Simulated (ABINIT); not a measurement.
**Completion of the band sum in GW: MgO (Periclase)**

Can a closure trick stand in for empty bands in GW on MgO (Periclase)?

Calculated with ABINIT 10.8.3; PBE and many-body steps on it, plane waves.

The database entry behind the starting cell differs from later determinations by our own check (about 0.1 % long), so it need not match the best structure at ambient conditions.

### 1. The starting structure

The structure is cubic, space group Fm-3m (No. 225). The conventional cell has a = 4.217 Å, b = 4.217 Å, c = 4.217 Å, α = 90.00°, β = 90.00°, γ = 90.00°. Nearest to Mg lie 6 O at 2.11 Å. O has 6 Mg at 2.11 Å nearest. Farther neighbours and most contacts between anions are not listed.

The cell and positions come from the Crystallography Open Database and are kept as given unless a step says otherwise.

### 2. Empty states on the mesh, 6×6×6 mesh, 174 bands

This step: ABINIT 10.8.3; DFT, PBE, plane waves, norm-conserving pseudopotentials.

The sums over transitions need many empty states on a uniform mesh; this step solves for them.

File run.abi:

```
acell 3*1.0 Angstrom
rprim 
  -0.000000000000 2.108500000000 2.108500000000
  2.108500000000 0.000000000000 2.108500000000
  2.108500000000 2.108500000000 0.000000000000
ntypat 2
znucl 12 8
natom 2
typat 1 2
xred 
  0.000000000000 0.000000000000 0.000000000000
  0.500000000000 0.500000000000 0.500000000000
pp_dirpath "pseudos"
pseudos "Mg.upf, O.upf"
ecut 38
ngkpt 6 6 6
nshiftk 1
shiftk 0 0 0
kptopt 1
chksymbreak 0
irdden 1
istwfk *1
nband 174
prtvol 0
optdriver 6
gwr_task "HDIAGO"
paral_kgb 0
occopt 1
indata_prefix "in"
outdata_prefix "out"
tmpdata_prefix "tmp"
```

The run is started by

```sh
OMP_NUM_THREADS=1 mpirun -n 8 abinit run.abi > log
```

Output:

```text
.Version 10.8.3 of ABINIT. v10.8.2 released Aug 2026.

 Symmetries : space group Fm -3 m (#225); Bravais cF (face-center cubic)
[... echo of the input left out ...]
== DATASET  1 ==================================================================
-   mpi_nproc: 8, omp_nthreads: 1 (-1 if OMP is not activated)

--- !DatasetInfo
iteration_state: {dtset: 1, }
dimensions: {natom: 2, nkpt: 16, mband: 174, nsppol: 1, nspinor: 1, nspden: 1, mpw: 1430, }
cutoff_energies: {ecut:  38.0, pawecutdg:  -1.0, }
[...]
Direct band gap semiconductor
 Fundamental gap:     4.733 (eV)
   VBM:     4.693 (eV) at k: [ 0.0000E+00,  0.0000E+00,  0.0000E+00]
   CBM:     9.426 (eV) at k: [ 0.0000E+00,  0.0000E+00,  0.0000E+00]
 Direct gap:         4.733 (eV) at k: [ 0.0000E+00,  0.0000E+00,  0.0000E+00]

== END DATASET(S) ==============================================================
================================================================================

 -outvars: echo values of variables after computation  --------
           etotal      0.0000000000E+00
            nband         174
             nkpt          16
          spgroup         225
 [... the other variables as echoed above ...]

 Calculation completed.
```

Elapsed: 16 s, on 8 MPI ranks of Arm Neoverse N1, shared host; peak memory 1.4 GiB.

Numbers from this step:

```yaml
gap: 4.733 eV
k_of_the_valence_top: 0, 0, 0
k_of_the_conduction_bottom: 0, 0, 0
least_direct_gap: 4.733 eV
k_points_computed: 16
lowest_point_of_the_top_converged_band_above_the_valence_top: 221.2354 eV
```

On this mesh the gap is 4.733 eV.

The density comes from a self-consistent run that is not shown.

### 3. Screening, 6×6×6 mesh, 166 bands, screening to 304.8 eV

The RPA dielectric matrix is built and inverted for each q.

This step: RPA screening on PBE, plane waves, norm-conserving pseudopotentials.

run.abi: that of step 2 with these lines changed.

```diff
@@ -20,10 +20,11 @@
 chksymbreak 0
-irdden 1
 istwfk *1
-nband 174
-prtvol 0
-optdriver 6
-gwr_task "HDIAGO"
-paral_kgb 0
 occopt 1
+irdwfk 1
+optdriver 3
+nband 166
+ecuteps 11.2
+inclvkb 2
+awtr 1
+symchi 1
 indata_prefix "in"
```

Output:

```text
.Version 10.8.3 of ABINIT. v10.8.2 released Aug 2026.

 Symmetries : space group Fm -3 m (#225); Bravais cF (face-center cubic)
[... echo of the input left out ...]
== DATASET  1 ==================================================================
-   mpi_nproc: 8, omp_nthreads: 1 (-1 if OMP is not activated)

--- !DatasetInfo
iteration_state: {dtset: 1, }
dimensions: {natom: 2, nkpt: 16, mband: 166, nsppol: 1, nspinor: 1, nspden: 1, mpw: 1430, }
cutoff_energies: {ecut:  38.0, pawecutdg:  -1.0, }
electrons: {nelect:   1.60000000E+01, charge:   0.00000000E+00, occopt:   1.00000000E+00, tsmear:   1.00000000E-02, }

 SCREENING: Calculation of the susceptibility and dielectric matrices

 Based on a program developped by R.W. Godby, V. Olevano, G. Onida, and L. Reining.
 Incorporated in ABINIT by V. Olevano, G.-M. Rignanese, and M. Torrent.
.Using double precision arithmetic ; gwpc =  8

[... cell and pseudopotentials left out ...]
--------------------------------------------------------------------------------

 ==== K-mesh for the wavefunctions ====
 Number of points in the irreducible wedge :    16
[... list of points left out ...]
 Together with 48 symmetry operations and time-reversal symmetry
 yields   216 points in the full Brillouin Zone.

 ==== Q-mesh for the screening function ====
 Number of points in the irreducible wedge :    16
[... list of points left out ...]
 Together with 48 symmetry operations and time-reversal symmetry
 yields   216 points in the full Brillouin Zone.

 setmesh: FFT mesh size selected  =    24x   24x   24
          total number of points  =        13824

 vcoul_init : cutoff-mode = AUXILIARY_FUNCTION
 q-points for optical limit:   1
     1)      0.000010    0.000020    0.000030

- screening: taking advantage of time-reversal symmetry
- Maximum band index for partially occupied states nbvw = 8
- Remaining bands to be divided among processors   nbcw = 158
- Number of bands treated by each node ~19

 Number of electrons calculated from density =   16.0000; Expected =   16.0000
 average of density, n =  0.126466
 r_s =    1.2359
 omega_plasma =   34.3038 [eV]

 calculating chi0 at frequencies [eV] :
  1    0.000000E+00    0.000000E+00
  2    0.000000E+00    3.430377E+01

--------------------------------------------------------------------------------
  q-point number  1        q = ( 0.000000, 0.000000, 0.000000) [r.l.u.]
--------------------------------------------------------------------------------
[... chi0 elements left out ...]
 For q-point:  0.000010 0.000020 0.000030
  dielectric constant =   3.0343
  dielectric constant without local fields =   3.2587

  Average fulfillment of the sum rule on Im[epsilon] for q-point    1 :     86.09  [%]
[... wings left out ...]
  q-point number  2        q = ( 0.166667, 0.000000, 0.000000) [r.l.u.]
--------------------------------------------------------------------------------
[... chi0 elements left out ...]
  Average fulfillment of the sum rule on Im[epsilon] for q-point    2 :     97.27  [%]

 [... 14 further q-points ...]
```

Elapsed: 4.3 min, on 8 MPI ranks; peak memory 1.6 GiB.

Numbers from this step:

```yaml
eps_infinity_with_local_fields_on_this_mesh_along_the_program_s_q_direction: 3.034
the_same_without_local_fields: 3.259
plasma_frequency: 34.30 eV
plane_waves_in_the_screening_matrix: 259
```

Local fields lower ε∞ by 7 %.

### 4. 166 bands

The self-energy is evaluated for the states that the input lists, and the levels follow from it, in one-shot runs by the linearised quasiparticle equation.

This step: G0W0 on PBE, plane waves, norm-conserving pseudopotentials.

run.abi: that of step 3 with these lines changed.

```diff
@@ -23,8 +23,15 @@
 irdwfk 1
-optdriver 3
+optdriver 4
 nband 166
+gwcalctyp 0
+ecutsigx 38
+symsigma 1
+nkptgw 1
+kptgw 
+  0.0000000000 0.0000000000 0.0000000000
+bdgw 
+  6 12
 ecuteps 11.2
-inclvkb 2
-awtr 1
-symchi 1
+irdscr 1
+ppmodel 1
 indata_prefix "in"
```

Output:

```text
.Version 10.8.3 of ABINIT. v10.8.2 released Aug 2026.

 Symmetries : space group Fm -3 m (#225); Bravais cF (face-center cubic)
[... echo of the input left out ...]
== DATASET  1 ==================================================================
-   mpi_nproc: 8, omp_nthreads: 1 (-1 if OMP is not activated)

--- !DatasetInfo
iteration_state: {dtset: 1, }
dimensions: {natom: 2, nkpt: 16, mband: 166, nsppol: 1, nspinor: 1, nspden: 1, mpw: 1430, }
cutoff_energies: {ecut:  38.0, pawecutdg:  -1.0, }
electrons: {nelect:   1.60000000E+01, charge:   0.00000000E+00, occopt:   1.00000000E+00, tsmear:   1.00000000E-02, }

 SIGMA: Calculation of the GW corrections

 Based on a program developped by R.W. Godby, V. Olevano, G. Onida, and L. Reining.
 Incorporated in ABINIT by V. Olevano, G.-M. Rignanese, and M. Torrent.
.Using double precision arithmetic ; gwpc =  8

[... cell and pseudopotentials left out ...]
--------------------------------------------------------------------------------

 ==== K-mesh for the wavefunctions ====
 Number of points in the irreducible wedge :    16
[... list of points left out ...]
 Together with 48 symmetry operations and time-reversal symmetry
 yields   216 points in the full Brillouin Zone.

 ==== Q-mesh for screening function ====
 Number of points in the irreducible wedge :    16
[... list of points left out ...]
 Together with 48 symmetry operations and time-reversal symmetry
 yields   216 points in the full Brillouin Zone.

 vcoul_init : cutoff-mode = AUXILIARY_FUNCTION
 q-points for optical limit:   1
     1)      0.000010    0.000020    0.000030
 setmesh: FFT mesh size selected  =    32x   32x   32
          total number of points  =        32768

 Number of electrons calculated from density =   16.0000; Expected =   16.0000
 average of density, n =  0.126466
 r_s =    1.2359
 omega_plasma =   34.3038 [eV]

 === KS Band Gaps ===
  >>>> For spin  1
   Minimum direct gap =   4.7331 [eV], located at k-point      :   0.0000  0.0000  0.0000
   Fundamental gap    =   4.7331 [eV], Top of valence bands at :   0.0000  0.0000  0.0000
                                       Bottom of conduction at :   0.0000  0.0000  0.0000
 SIGMA fundamental parameters:
 PLASMON POLE MODEL  1
 number of plane-waves for SigmaX                 1411
 number of plane-waves for SigmaC and W            259
 number of plane-waves for wavefunctions          1411
 number of bands                                   166
 number of independent spin polarizations            1
 number of spinorial components                      1
 number of k-points in IBZ                          16
 number of q-points in IBZ                          16
 number of symmetry operations                      48
 number of k-points in BZ                          216
 number of q-points in BZ                          216
 number of frequencies for dSigma/dE                 9
 frequency step for dSigma/dE [eV]                0.25
 number of omega for Sigma on real axis              0
 max omega for Sigma on real axis  [eV]           0.00
 zcut for avoiding poles [eV]                     0.10

 EPSILON^-1 parameters (SCR file):
 dimension of the eps^-1 matrix on file            259
 dimension of the eps^-1 matrix used               259
 number of plane-waves for wavefunctions          1411
 number of bands                                   166
 number of q-points in IBZ                          16
 number of frequencies                               2
 number of real frequencies                          1
 number of imag frequencies                          1

 matrix elements of self-energy operator (all in [eV])

 Perturbative Calculation

--- !SelfEnergy_ee
iteration_state: {dtset: 1, }
kpoint     : [   0.000,    0.000,    0.000, ]
spin       : 1
KS_gap     :    4.733
QP_gap     :    7.073
Delta_QP_KS:    2.340
data: !SigmaeeData |
     Band     E0 <VxcDFT>   SigX SigC(E0)      Z dSigC/dE  Sig(E)    E-E0       E
        6   4.693 -20.107 -25.567   3.571   0.805  -0.242 -21.628  -1.521   3.172
        7   4.693 -20.107 -25.567   3.571   0.805  -0.242 -21.628  -1.521   3.172
        8   4.693 -20.107 -25.567   3.571   0.805  -0.242 -21.628  -1.521   3.172
        9   9.426 -13.453  -8.885  -3.608   0.854  -0.172 -12.633   0.820  10.246
       10  20.632  -9.568  -3.679  -4.671   0.862  -0.160  -8.518   1.051  21.683
       11  20.632  -9.568  -3.679  -4.671   0.862  -0.160  -8.518   1.051  21.683
       12  20.632  -9.568  -3.679  -4.671   0.862  -0.160  -8.518   1.051  21.683

== END DATASET(S) ==============================================================
================================================================================

 -outvars: echo values of variables after computation  --------
           etotal      0.0000000000E+00
            nband         166
             nkpt          16
          spgroup         225
 [... the other variables as echoed above ...]

 Calculation completed.
```

Wall time 17 s (8 MPI ranks); peak memory 1.7 GiB; 2.3 min of CPU time.

Numbers from this step:

```yaml
g0w0_gap_on_the_points_computed: 7.074 eV
starting_gap_on_the_mesh: 4.733 eV
k_of_the_valence_top: 0, 0, 0
k_of_the_conduction_bottom: 0, 0, 0
z_at_the_valence_top: 0.805
z_at_the_conduction_bottom: 0.854
least_direct_g0w0_gap_on_the_computed_points: 7.074 eV
```

The gap on the mesh goes from 4.73 eV to 7.07 eV, a correction of +2.34 eV.

### 5. Screening, 6×6×6 mesh, 22 bands, screening to 304.8 eV

This step: RPA screening on PBE, plane waves, norm-conserving pseudopotentials.

run.abi: that of step 4 with these lines changed.

```diff
@@ -23,15 +23,8 @@
 irdwfk 1
-optdriver 4
-nband 166
-gwcalctyp 0
-ecutsigx 38
-symsigma 1
-nkptgw 1
-kptgw 
-  0.0000000000 0.0000000000 0.0000000000
-bdgw 
-  6 12
+optdriver 3
+nband 22
 ecuteps 11.2
-irdscr 1
-ppmodel 1
+inclvkb 2
+awtr 1
+symchi 1
 indata_prefix "in"
```

Output:

```text
.Version 10.8.3 of ABINIT. v10.8.2 released Aug 2026.

 Symmetries : space group Fm -3 m (#225); Bravais cF (face-center cubic)
[... echo of the input left out ...]
== DATASET  1 ==================================================================
-   mpi_nproc: 8, omp_nthreads: 1 (-1 if OMP is not activated)

--- !DatasetInfo
iteration_state: {dtset: 1, }
dimensions: {natom: 2, nkpt: 16, mband: 22, nsppol: 1, nspinor: 1, nspden: 1, mpw: 1430, }
cutoff_energies: {ecut:  38.0, pawecutdg:  -1.0, }
electrons: {nelect:   1.60000000E+01, charge:   0.00000000E+00, occopt:   1.00000000E+00, tsmear:   1.00000000E-02, }

 SCREENING: Calculation of the susceptibility and dielectric matrices

 Based on a program developped by R.W. Godby, V. Olevano, G. Onida, and L. Reining.
 Incorporated in ABINIT by V. Olevano, G.-M. Rignanese, and M. Torrent.
.Using double precision arithmetic ; gwpc =  8

[... cell and pseudopotentials left out ...]
--------------------------------------------------------------------------------

 ==== K-mesh for the wavefunctions ====
 Number of points in the irreducible wedge :    16
[... list of points left out ...]
 Together with 48 symmetry operations and time-reversal symmetry
 yields   216 points in the full Brillouin Zone.

 ==== Q-mesh for the screening function ====
 Number of points in the irreducible wedge :    16
[... list of points left out ...]
 Together with 48 symmetry operations and time-reversal symmetry
 yields   216 points in the full Brillouin Zone.

 setmesh: FFT mesh size selected  =    24x   24x   24
          total number of points  =        13824

 vcoul_init : cutoff-mode = AUXILIARY_FUNCTION
 q-points for optical limit:   1
     1)      0.000010    0.000020    0.000030

- screening: taking advantage of time-reversal symmetry
- Maximum band index for partially occupied states nbvw = 8
- Remaining bands to be divided among processors   nbcw = 14
- Number of bands treated by each node ~1

 Number of electrons calculated from density =   16.0000; Expected =   16.0000
 average of density, n =  0.126466
 r_s =    1.2359
 omega_plasma =   34.3038 [eV]

 calculating chi0 at frequencies [eV] :
  1    0.000000E+00    0.000000E+00
  2    0.000000E+00    3.430377E+01

--------------------------------------------------------------------------------
  q-point number  1        q = ( 0.000000, 0.000000, 0.000000) [r.l.u.]
--------------------------------------------------------------------------------
[... chi0 elements left out ...]
 For q-point:  0.000010 0.000020 0.000030
  dielectric constant =   2.9882
  dielectric constant without local fields =   3.2026

  Average fulfillment of the sum rule on Im[epsilon] for q-point    1 :     20.16  [%]
[... wings left out ...]
  q-point number  2        q = ( 0.166667, 0.000000, 0.000000) [r.l.u.]
--------------------------------------------------------------------------------
[... chi0 elements left out ...]
  Average fulfillment of the sum rule on Im[epsilon] for q-point    2 :     44.58  [%]

 [... 14 further q-points ...]
```

It took 18 s on 8 MPI ranks; peak memory 0.92 GiB; 2.4 min of CPU time.

This step gave:

| Property | Result |
| --- | --- |
| ε∞ with local fields, on this mesh, along the program's q direction | 2.988 |
| the same without local fields | 3.203 |
| plasma frequency | 34.30 eV |
| plane waves in the screening matrix | 259 |

### 6. 22 bands

This step: G0W0 on PBE, plane waves, norm-conserving pseudopotentials.

run.abi: that of step 5 with these lines changed.

```diff
@@ -23,8 +23,15 @@
 irdwfk 1
-optdriver 3
+optdriver 4
 nband 22
+gwcalctyp 0
+ecutsigx 38
+symsigma 1
+nkptgw 1
+kptgw 
+  0.0000000000 0.0000000000 0.0000000000
+bdgw 
+  6 12
 ecuteps 11.2
-inclvkb 2
-awtr 1
-symchi 1
+irdscr 1
+ppmodel 1
 indata_prefix "in"
```

Output:

```text
.Version 10.8.3 of ABINIT. v10.8.2 released Aug 2026.

 Symmetries : space group Fm -3 m (#225); Bravais cF (face-center cubic)
[... echo of the input left out ...]
== DATASET  1 ==================================================================
-   mpi_nproc: 8, omp_nthreads: 1 (-1 if OMP is not activated)

--- !DatasetInfo
iteration_state: {dtset: 1, }
dimensions: {natom: 2, nkpt: 16, mband: 22, nsppol: 1, nspinor: 1, nspden: 1, mpw: 1430, }
cutoff_energies: {ecut:  38.0, pawecutdg:  -1.0, }
electrons: {nelect:   1.60000000E+01, charge:   0.00000000E+00, occopt:   1.00000000E+00, tsmear:   1.00000000E-02, }

 SIGMA: Calculation of the GW corrections

 Based on a program developped by R.W. Godby, V. Olevano, G. Onida, and L. Reining.
 Incorporated in ABINIT by V. Olevano, G.-M. Rignanese, and M. Torrent.
.Using double precision arithmetic ; gwpc =  8

[... cell and pseudopotentials left out ...]
--------------------------------------------------------------------------------

 ==== K-mesh for the wavefunctions ====
 Number of points in the irreducible wedge :    16
[... list of points left out ...]
 Together with 48 symmetry operations and time-reversal symmetry
 yields   216 points in the full Brillouin Zone.

 ==== Q-mesh for screening function ====
 Number of points in the irreducible wedge :    16
[... list of points left out ...]
 Together with 48 symmetry operations and time-reversal symmetry
 yields   216 points in the full Brillouin Zone.

 vcoul_init : cutoff-mode = AUXILIARY_FUNCTION
 q-points for optical limit:   1
     1)      0.000010    0.000020    0.000030
 setmesh: FFT mesh size selected  =    32x   32x   32
          total number of points  =        32768

 Number of electrons calculated from density =   16.0000; Expected =   16.0000
[...]
number of q-points in BZ                          216
 number of frequencies for dSigma/dE                 9
 frequency step for dSigma/dE [eV]                0.25
 number of omega for Sigma on real axis              0
 max omega for Sigma on real axis  [eV]           0.00
 zcut for avoiding poles [eV]                     0.10

 EPSILON^-1 parameters (SCR file):
 dimension of the eps^-1 matrix on file            259
 dimension of the eps^-1 matrix used               259
 number of plane-waves for wavefunctions          1411
 number of bands                                    22
 number of q-points in IBZ                          16
 number of frequencies                               2
 number of real frequencies                          1
 number of imag frequencies                          1

 matrix elements of self-energy operator (all in [eV])

 Perturbative Calculation

--- !SelfEnergy_ee
iteration_state: {dtset: 1, }
kpoint     : [   0.000,    0.000,    0.000, ]
spin       : 1
KS_gap     :    4.733
QP_gap     :    6.918
Delta_QP_KS:    2.185
data: !SigmaeeData |
     Band     E0 <VxcDFT>   SigX SigC(E0)      Z dSigC/dE  Sig(E)    E-E0       E
        6   4.693 -20.107 -25.567   4.597   0.805  -0.243 -20.802  -0.694   3.999
        7   4.693 -20.107 -25.567   4.597   0.805  -0.243 -20.802  -0.694   3.999
        8   4.693 -20.107 -25.567   4.597   0.805  -0.243 -20.802  -0.694   3.999
        9   9.426 -13.453  -8.885  -2.822   0.854  -0.171 -11.962   1.491  10.917
       10  20.632  -9.568  -3.679  -3.787   0.865  -0.156  -7.750   1.819  22.451
       11  20.632  -9.568  -3.679  -3.787   0.865  -0.156  -7.750   1.819  22.451
       12  20.632  -9.568  -3.679  -3.787   0.865  -0.156  -7.750   1.819  22.451

== END DATASET(S) ==============================================================
================================================================================

 -outvars: echo values of variables after computation  --------
           etotal      0.0000000000E+00
            nband          22
             nkpt          16
          spgroup         225
 [... the other variables as echoed above ...]

 Calculation completed.
```

Run time: 4.7 s. Hardware: 8 MPI ranks; peak memory 1.2 GiB.

Numbers from this step:

| Property | Result |
| --- | --- |
| G0W0 gap on the points computed | 6.918 eV |
| starting gap on the mesh | 4.733 eV |
| k of the valence top | 0, 0, 0 |
| k of the conduction bottom | 0, 0, 0 |
| Z at the valence top | 0.805 |
| Z at the conduction bottom | 0.854 |
| least direct G0W0 gap on the computed points | 6.918 eV |

Against G0W0 in ABINIT (6×6×6 mesh, 166 bands, screening to 304.8 eV, Godby-Needs plasmon pole), the gap moves by −0.156 eV.

(Part 1 of 2 ends here.)

[Paths, hosts, dates, memory and timing lines, banners, echoed tables and standing remarks are left out of the program output.]

[Logs are printed without paths, hosts, clocks, repeated set-up lines and the standing remarks that a program may print on its own settings, such as how far it seeks lower states.]

[Runs of the session that timed out or met a known fault of the program may be left out.]

[Hosts, paths, dates, database ids (printed as entryN), source tags and the programs' standing remarks are cut or masked in the printed files.]

[G0W0 gaps are taken among the corrected bands and points alone; a level outside them can change the order at an edge.]

[Where the unnamed code stands beside ABINIT at settings called matched, ABINIT's density can come from a denser mesh and the files from another edition; pairs whose starting gaps differed by over 0.03 eV were left out, so agreement reads better than it is.]
